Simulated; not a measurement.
# CaZnF4 (I4_1/a): the host for defect calculations, part 2 of 3

Aim: the runs on the perfect crystal CaZnF4 (I4_1/a) that a defect calculation needs first.

Plane-wave PAW DFT, PBEsol; relaxation of the host's cell and atoms (the session's first sound run).

So far. Step 3 (Dielectric tensors of the host): The principal values of the electronic dielectric tensor are 2.40, 2.43 and 2.43. The principal values of the static dielectric tensor are 11.12, 13.46 and 13.46. The relaxed cell has a = 5.251, c = 10.989 Å (conventional setting).

## 4. Primitive cell on a dense mesh

A dense mesh gives the host's converged energy, against which the supercell's sampling is tested.

This step: plane-wave PAW DFT, PBEsol; single point of the host's primitive cell on a dense mesh.

dense/input.yaml reads:

```yaml
crystal:
  lattice:
    - [-2.6257448403, 2.6257448403, 5.4947483736]
    - [2.6257448403, -2.6257448403, 5.4947483736]
    - [2.6257448403, 2.6257448403, -5.4947483736]
  atoms:
    - { symbol: Ca, position: [0.75, 0.25, 0.5] }
    - { symbol: Ca, position: [0.0, 0.0, 0.0] }
    - { symbol: Zn, position: [0.25, 0.75, 0.5] }
    - { symbol: Zn, position: [0.5, 0.5, 0.0] }
    - { symbol: F, position: [0.3399048566, 0.9222935898, 0.9400737412] }
    - { symbol: F, position: [0.6722935898, 0.2322198486, 0.0823887332] }
    - { symbol: F, position: [0.1498311155, 0.5899048566, 0.9176112668] }
    - { symbol: F, position: [0.9822198486, 0.3998311155, 0.0599262588] }
    - { symbol: F, position: [0.7677801514, 0.8501688845, 0.4400737412] }
    - { symbol: F, position: [0.6001688845, 0.6600951434, 0.5823887332] }
    - { symbol: F, position: [0.0777064102, 0.0177801514, 0.4176112668] }
    - { symbol: F, position: [0.4100951434, 0.3277064102, 0.5599262588] }
basis:
  ecutwfc: 420
  xc_grid: 2
hamiltonian:
  xc: pbesol
kpoints:
  mp_grid: { grid: [8, 8, 8] }
scf:
  occupations: { method: fermi_dirac, width: 0.01 }
  max_iter: 80
```

On the command line:

```bash
dft run input.yaml --threads 4 --pin off --max-ram 7536MiB --backend cpu --events-out ev --progress --plain --runs-dir out
```

Numbers of over 12 decimals in the logs are rounded to 6 here.

What it wrote:

```text
[...]
Crystal: 12 atoms, lattice volume = 151.535 Å³
Basis set: ecut = 420 eV, 2987 PW (Γ), exchange–correlation on 90×90×90 points (8 copies of the dense FFT grid, shifted against one another)
Bands: 62, of which v1, the nominal top of the filled ones, is band 50 counted from 1 (49 counted from 0)
Symmetry: 8 space group operations
[...]
k-points: 78 of 512
[...]
SCF iter   1: F=—  HF=-16567.892230 eV  |F-HF|=—  |Δ(HF+E_count)|=         —  Δρ=1.57e-2  dr2=2.34e-1  ethr=1.77e-3  ⟨swp⟩=8.0  Hψ=22426  notcnv=0  defer=53
[...]
SCF iter   7: F=-16567.825490 eV  HF=-16567.825490 eV  |F-HF|=1.63e-7  |Δ(HF+E_count)|=   3.31e-6  Δρ=5.75e-6  dr2=6.98e-8  ethr=1.52e-10  ⟨swp⟩=3.0  Hψ=11272  notcnv=0
SCF 1 converged in 7 iterations: F = -16567.825490 eV  dr2 = 6.98e-8
[...]
SCF converged after 7 iterations
Free energy (F): -16567.825490 eV
[...]
Internal energy: -16567.825490 eV  (E = F + TS)
E sigma→0 (E₀):  -16567.825490 eV
Fermi energy:    5.774081 eV
[...]
```

Elapsed: 5.9 s, on 4 threads of Intel Xeon Platinum 8375C at 2.90GHz (Ice Lake), shared host; peak memory 0.92 GiB.

## 5. Self-consistent run

This step: plane-wave PAW DFT, PBEsol; single point of the defect-free supercell, a test of its k-points.

System of this step: CaZnF4 (I4_1/a). The cell holds 48 atoms: 8 Ca, 8 Zn and 32 F. Cell: a = 7.427 Å, b = 7.427 Å, c = 10.989 Å, α = 90.0°, β = 90.0°, γ = 90.0°.

pristine.sampling/input.yaml reads:

```yaml
crystal:
  lattice:
    - [5.2514896806, 5.2514896806, 0.0]
    - [-5.2514896806, 5.2514896806, 0.0]
    - [0.0, 0.0, 10.9894967471]
  atoms:
    - { symbol: Ca, position: [0.25, 0.25, 0.25] }
    - { symbol: Ca, position: [0.25, 0.75, 0.75] }
    - { symbol: Ca, position: [0.75, 0.25, 0.75] }
    - { symbol: Ca, position: [0.75, 0.75, 0.25] }
    - { symbol: Ca, position: [0.0, 0.0, 0.0] }
    - { symbol: Ca, position: [0.0, 0.5, 0.5] }
    - { symbol: Ca, position: [0.5, 0.0, 0.5] }
    - { symbol: Ca, position: [0.5, 0.5, 0.0] }
    - { symbol: Zn, position: [0.25, 0.25, 0.75] }
    - { symbol: Zn, position: [0.25, 0.75, 0.25] }
    - { symbol: Zn, position: [0.75, 0.25, 0.25] }
    - { symbol: Zn, position: [0.75, 0.75, 0.75] }
    - { symbol: Zn, position: [0.0, 0.0, 0.5] }
    - { symbol: Zn, position: [0.0, 0.5, 0.0] }
    - { symbol: Zn, position: [0.5, 0.0, 0.0] }
    - { symbol: Zn, position: [0.5, 0.5, 0.5] }
    - { symbol: F, position: [0.4700368706, 0.2088056334, 0.6610623526] }
    - { symbol: F, position: [0.4700368706, 0.7088056334, 0.1610623526] }
    - { symbol: F, position: [0.9700368706, 0.2088056334, 0.1610623526] }
    - { symbol: F, position: [0.9700368706, 0.7088056334, 0.6610623526] }
    - { symbol: F, position: [0.0411943666, 0.2200368706, 0.4110623526] }
    - { symbol: F, position: [0.0411943666, 0.7200368706, 0.9110623526] }
    - { symbol: F, position: [0.5411943666, 0.2200368706, 0.9110623526] }
    - { symbol: F, position: [0.5411943666, 0.7200368706, 0.4110623526] }
    - { symbol: F, position: [0.4588056334, 0.2799631294, 0.4110623526] }
    - { symbol: F, position: [0.4588056334, 0.7799631294, 0.9110623526] }
    - { symbol: F, position: [0.9588056334, 0.2799631294, 0.9110623526] }
    - { symbol: F, position: [0.9588056334, 0.7799631294, 0.4110623526] }
    - { symbol: F, position: [0.0299631294, 0.2911943666, 0.6610623526] }
    - { symbol: F, position: [0.0299631294, 0.7911943666, 0.1610623526] }
    - { symbol: F, position: [0.5299631294, 0.2911943666, 0.1610623526] }
    - { symbol: F, position: [0.5299631294, 0.7911943666, 0.6610623526] }
    - { symbol: F, position: [0.2200368706, 0.4588056334, 0.0889376474] }
    - { symbol: F, position: [0.2200368706, 0.9588056334, 0.5889376474] }
    - { symbol: F, position: [0.7200368706, 0.4588056334, 0.5889376474] }
    - { symbol: F, position: [0.7200368706, 0.9588056334, 0.0889376474] }
    - { symbol: F, position: [0.2911943666, 0.4700368706, 0.8389376474] }
    - { symbol: F, position: [0.2911943666, 0.9700368706, 0.3389376474] }
    - { symbol: F, position: [0.7911943666, 0.4700368706, 0.3389376474] }
    - { symbol: F, position: [0.7911943666, 0.9700368706, 0.8389376474] }
    - { symbol: F, position: [0.2088056334, 0.0299631294, 0.8389376474] }
    - { symbol: F, position: [0.2088056334, 0.5299631294, 0.3389376474] }
    - { symbol: F, position: [0.7088056334, 0.0299631294, 0.3389376474] }
    - { symbol: F, position: [0.7088056334, 0.5299631294, 0.8389376474] }
    - { symbol: F, position: [0.2799631294, 0.0411943666, 0.0889376474] }
    - { symbol: F, position: [0.2799631294, 0.5411943666, 0.5889376474] }
    - { symbol: F, position: [0.7799631294, 0.0411943666, 0.5889376474] }
    - { symbol: F, position: [0.7799631294, 0.5411943666, 0.0889376474] }
basis:
  ecutwfc: 420
  xc_grid: 2
hamiltonian:
  xc: pbesol
kpoints:
  mp_grid: { grid: [1, 1, 1] }
scf:
  occupations: { method: fermi_dirac, width: 0.01 }
  max_iter: 80
```

What it wrote:

```text
[...]
Crystal: 48 atoms, lattice volume = 606.140 Å³
Basis set: ecut = 420 eV, 11893 PW (Γ), exchange–correlation on 100×100×150 points (8 copies of the dense FFT grid, shifted against one another)
Bands: 248, of which v1, the nominal top of the filled ones, is band 200 counted from 1 (199 counted from 0)
Symmetry: 32 space group operations
[...]
k-points: 1
[...]
SCF iter   1: F=—  HF=-66271.413994 eV  |F-HF|=—  |Δ(HF+E_count)|=         —  Δρ=1.54e-2  dr2=8.85e-1  ethr=1.77e-3  ⟨swp⟩=7.0  Hψ=1082  notcnv=0  defer=10
[...]
SCF iter   7: F=-66271.155053 eV  HF=-66271.155052 eV  |F-HF|=7.30e-7  |Δ(HF+E_count)|=   5.22e-6  Δρ=5.97e-6  dr2=3.39e-7  ethr=1.52e-10  ⟨swp⟩=3.0  Hψ=572  notcnv=0
SCF 1 converged in 7 iterations: F = -66271.155053 eV  dr2 = 3.39e-7
[...]
SCF converged after 7 iterations
Free energy (F): -66271.155053 eV
[...]
Internal energy: -66271.155053 eV  (E = F + TS)
E sigma→0 (E₀):  -66271.155053 eV
Fermi energy:    5.766138 eV
[...]
```

Wall time 2 s (4 threads); peak memory 0.78 GiB.

Numbers from this step:

```yaml
energy_over_dense_mesh: 0.003061 eV/atom
```

## 6. Defect free supercell relaxed from its symmetric sites

This cell, the one that will hold the defects, is built from the relaxed host. Its coarser k-points can move the atoms a little, so it is relaxed from the symmetric sites, as the reference for the test of stability.

This step: plane-wave PAW DFT, PBEsol; relaxation of the defect-free supercell from its symmetric sites.

pristine.symmetric/input.yaml, as its differences from pristine.sampling/input.yaml of step 5:

```diff
@@ -64 +64,12 @@
   max_iter: 80
+output:
+  forces: true
+relax:
+  f_tol: 0.01
+  max_steps: 60
+  escape_saddle: false
+checkpoint:
+  write: "../pristine.symmetric.run"
+  compress: false
+  write_wavefunctions: false
+  write_every: 100000
```

What it wrote:

```text
[...]
Crystal: 48 atoms, lattice volume = 606.140 Å³
Basis set: ecut = 420 eV, 11893 PW (Γ), exchange–correlation on 100×100×150 points (8 copies of the dense FFT grid, shifted against one another)
Bands: 248, of which v1, the nominal top of the filled ones, is band 200 counted from 1 (199 counted from 0)
Symmetry: 32 space group operations
[...]
k-points: 1
[...]
SCF iter   1: F=—  HF=-66271.413994 eV  |F-HF|=—  |Δ(HF+E_count)|=         —  Δρ=1.54e-2  dr2=8.85e-1  ethr=1.77e-3  ⟨swp⟩=7.0  Hψ=1082  notcnv=0  defer=10
[...]
SCF iter   7: F=-66271.155053 eV  HF=-66271.155052 eV  |F-HF|=7.20e-7  |Δ(HF+E_count)|=   5.23e-6  Δρ=6.03e-6  dr2=3.40e-7  ethr=6.25e-10  ⟨swp⟩=4.0  Hψ=779  notcnv=0
SCF 1 converged in 7 iterations: F = -66271.155053 eV  dr2 = 3.40e-7
[...]
relax step   1: F+E_penalty+E_count = -66271.15505295 eV  Δ(F+E_penalty+E_count) = +0.000e0 eV  max|allowed force component| = 9.118e-3 eV/Å  Δτ_max = 0.0000 Å  (7 SCF iters, dr2 threshold 2.50e-6 eV, accepted)
[...]
SCF iter   3: F=-66271.155053 eV  HF=-66271.155053 eV  |F-HF|=3.64e-8  |Δ(HF+E_count)|=   3.89e-7  Δρ=3.15e-6  dr2=6.36e-8  ethr=2.50e-11  ⟨swp⟩=4.0  Hψ=779  notcnv=0
SCF 2 converged in 3 iterations: F = -66271.155053 eV  dr2 = 6.36e-8
relax step   2: F+E_penalty+E_count = -66271.15505305 eV  Δ(F+E_penalty+E_count) = -1.003e-7 eV  max|allowed force component| = 9.117e-3 eV/Å  Δτ_max = 0.0000 Å  (3 SCF iters, accepted)
SCF converged after 3 iterations
Free energy (F): -66271.155053 eV
[...]
Internal energy: -66271.155053 eV  (E = F + TS)
E sigma→0 (E₀):  -66271.155053 eV
Fermi energy:    5.766035 eV
[...]
--- Forces (eV/Å), atoms counted from 1 ---
  atom   1  Ca     0.00000000     0.00000000     0.00000000
  atom   2  Ca     0.00000000    -0.00000000    -0.00000000
  atom   3  Ca     0.00000000    -0.00000000    -0.00000000
  atom   4  Ca     0.00000000     0.00000000    -0.00000000
  atom   5  Ca     0.00000000     0.00000000    -0.00000000
  atom   6  Ca     0.00000000     0.00000000     0.00000000
  atom   7  Ca     0.00000000     0.00000000    -0.00000000
  atom   8  Ca     0.00000000    -0.00000000    -0.00000000
  atom   9  Zn    -0.00000000    -0.00000000    -0.00000000
  atom  10  Zn    -0.00000000    -0.00000000    -0.00000000
  atom  11  Zn    -0.00000000    -0.00000000    -0.00000000
  atom  12  Zn    -0.00000000    -0.00000000    -0.00000000
  atom  13  Zn    -0.00000000    -0.00000000     0.00000000
  atom  14  Zn    -0.00000000    -0.00000000    -0.00000000
  atom  15  Zn    -0.00000000    -0.00000000    -0.00000000
  atom  16  Zn    -0.00000000    -0.00000000    -0.00000000
  atom  17  F     -0.00859670     0.00911717    -0.00063797
  atom  18  F     -0.00859670     0.00911717    -0.00063797
  atom  19  F     -0.00859670     0.00911717    -0.00063797
  atom  20  F     -0.00859670     0.00911717    -0.00063797
  atom  21  F     -0.00911717    -0.00859670    -0.00063797
  atom  22  F     -0.00911717    -0.00859670    -0.00063797
  atom  23  F     -0.00911717    -0.00859670    -0.00063797
  atom  24  F     -0.00911717    -0.00859670    -0.00063797
  atom  25  F      0.00911717     0.00859670    -0.00063797
  atom  26  F      0.00911717     0.00859670    -0.00063797
  atom  27  F      0.00911717     0.00859670    -0.00063797
  atom  28  F      0.00911717     0.00859670    -0.00063797
  atom  29  F      0.00859670    -0.00911717    -0.00063797
  atom  30  F      0.00859670    -0.00911717    -0.00063797
  atom  31  F      0.00859670    -0.00911717    -0.00063797
  atom  32  F      0.00859670    -0.00911717    -0.00063797
  atom  33  F     -0.00859670     0.00911717     0.00063797
  atom  34  F     -0.00859670     0.00911717     0.00063797
  atom  35  F     -0.00859670     0.00911717     0.00063797
  atom  36  F     -0.00859670     0.00911717     0.00063797
  atom  37  F     -0.00911717    -0.00859670     0.00063797
  atom  38  F     -0.00911717    -0.00859670     0.00063797
  atom  39  F     -0.00911717    -0.00859670     0.00063797
  atom  40  F     -0.00911717    -0.00859670     0.00063797
  atom  41  F      0.00911717     0.00859670     0.00063797
  atom  42  F      0.00911717     0.00859670     0.00063797
  atom  43  F      0.00911717     0.00859670     0.00063797
  atom  44  F      0.00911717     0.00859670     0.00063797
  atom  45  F      0.00859670    -0.00911717     0.00063797
  atom  46  F      0.00859670    -0.00911717     0.00063797
  atom  47  F      0.00859670    -0.00911717     0.00063797
  atom  48  F      0.00859670    -0.00911717     0.00063797
  max |Σ_I F_I| component: 2.26e-17 eV/Å
--- Relaxed structure (2 steps of the walk, 2 accepted, 0 SCFs on fresh bases) ---
  F+E_penalty+E_count = -66271.15505305 eV   max|allowed force component| = 9.117e-3 eV/Å
  atoms:
    - { symbol: Ca, position: [0.250000, 0.250000, 0.25] }
    - { symbol: Ca, position: [0.250000, 0.750000, 0.750000] }
    - { symbol: Ca, position: [0.750000, 0.250000, 0.750000] }
    - { symbol: Ca, position: [0.750000, 0.750000, 0.25] }
    - { symbol: Ca, position: [0.0, 0.0, 0.0] }
    - { symbol: Ca, position: [0.0, 0.500000, 0.5] }
    - { symbol: Ca, position: [0.500000, 0.0, 0.5] }
    - { symbol: Ca, position: [0.500000, 0.500000, 0.0] }
    - { symbol: Zn, position: [0.250000, 0.250000, 0.750000] }
    - { symbol: Zn, position: [0.250000, 0.750000, 0.25] }
    - { symbol: Zn, position: [0.750000, 0.250000, 0.25] }
    - { symbol: Zn, position: [0.750000, 0.750000, 0.750000] }
    - { symbol: Zn, position: [0.0, 0.0, 0.5] }
    - { symbol: Zn, position: [0.0, 0.500000, 0.0] }
    - { symbol: Zn, position: [0.500000, 0.0, 0.0] }
    - { symbol: Zn, position: [0.500000, 0.500000, 0.5] }
    - { symbol: F, position: [0.4700368706, 0.208806, 0.6610623526] }
    - { symbol: F, position: [0.4700368706, 0.708806, 0.1610623526] }
    - { symbol: F, position: [0.970037, 0.208806, 0.1610623526] }
    - { symbol: F, position: [0.970037, 0.708806, 0.6610623526] }
    - { symbol: F, position: [0.041194, 0.220037, 0.411062] }
    - { symbol: F, position: [0.041194, 0.7200368706, 0.9110623526] }
    - { symbol: F, position: [0.541194, 0.220037, 0.9110623526] }
    - { symbol: F, position: [0.5411943666, 0.720037, 0.411062] }
    - { symbol: F, position: [0.458806, 0.2799631294, 0.411062] }
    - { symbol: F, position: [0.458806, 0.779963, 0.9110623526] }
    - { symbol: F, position: [0.958806, 0.279963, 0.9110623526] }
    - { symbol: F, position: [0.958806, 0.779963, 0.411062] }
    - { symbol: F, position: [0.029963, 0.291194, 0.6610623526] }
    - { symbol: F, position: [0.029963, 0.791194, 0.1610623526] }
    - { symbol: F, position: [0.529963, 0.291194, 0.1610623526] }
    - { symbol: F, position: [0.5299631294, 0.791194, 0.6610623526] }
    - { symbol: F, position: [0.220037, 0.458806, 0.088938] }
    - { symbol: F, position: [0.2200368706, 0.958806, 0.5889376474] }
    - { symbol: F, position: [0.7200368706, 0.458806, 0.5889376474] }
    - { symbol: F, position: [0.720037, 0.958806, 0.088938] }
    - { symbol: F, position: [0.291194, 0.470037, 0.8389376474] }
    - { symbol: F, position: [0.291194, 0.970037, 0.3389376474] }
    - { symbol: F, position: [0.791194, 0.4700368706, 0.3389376474] }
    - { symbol: F, position: [0.791194, 0.970037, 0.8389376474] }
    - { symbol: F, position: [0.208806, 0.029963, 0.8389376474] }
    - { symbol: F, position: [0.208806, 0.529963, 0.3389376474] }
    - { symbol: F, position: [0.708806, 0.029963, 0.3389376474] }
    - { symbol: F, position: [0.708806, 0.529963, 0.8389376474] }
    - { symbol: F, position: [0.2799631294, 0.041194, 0.088938] }
    - { symbol: F, position: [0.279963, 0.541194, 0.5889376474] }
    - { symbol: F, position: [0.7799631294, 0.041194, 0.5889376474] }
    - { symbol: F, position: [0.779963, 0.5411943666, 0.088938] }
```

Elapsed: 3.2 s, on 4 threads; peak memory 0.83 GiB; 11 s of CPU time.

No atom moved by 0.005 Å in the relaxation.

[end of part 2 of 3]

[Logs are printed without paths, hosts, clocks, repeated set-up lines and the standing remarks that a program may print on its own settings, such as how far it seeks lower states.]

[Hosts, paths, dates, database ids (printed as entryN), source tags and the programs' standing remarks are cut or masked in the printed files.]

[Runs of the host that timed out are not shown.]

[For some hosts the program warned that the k-mesh of the response run may be too coarse for force constants and the static dielectric constant; such warnings are not always shown.]
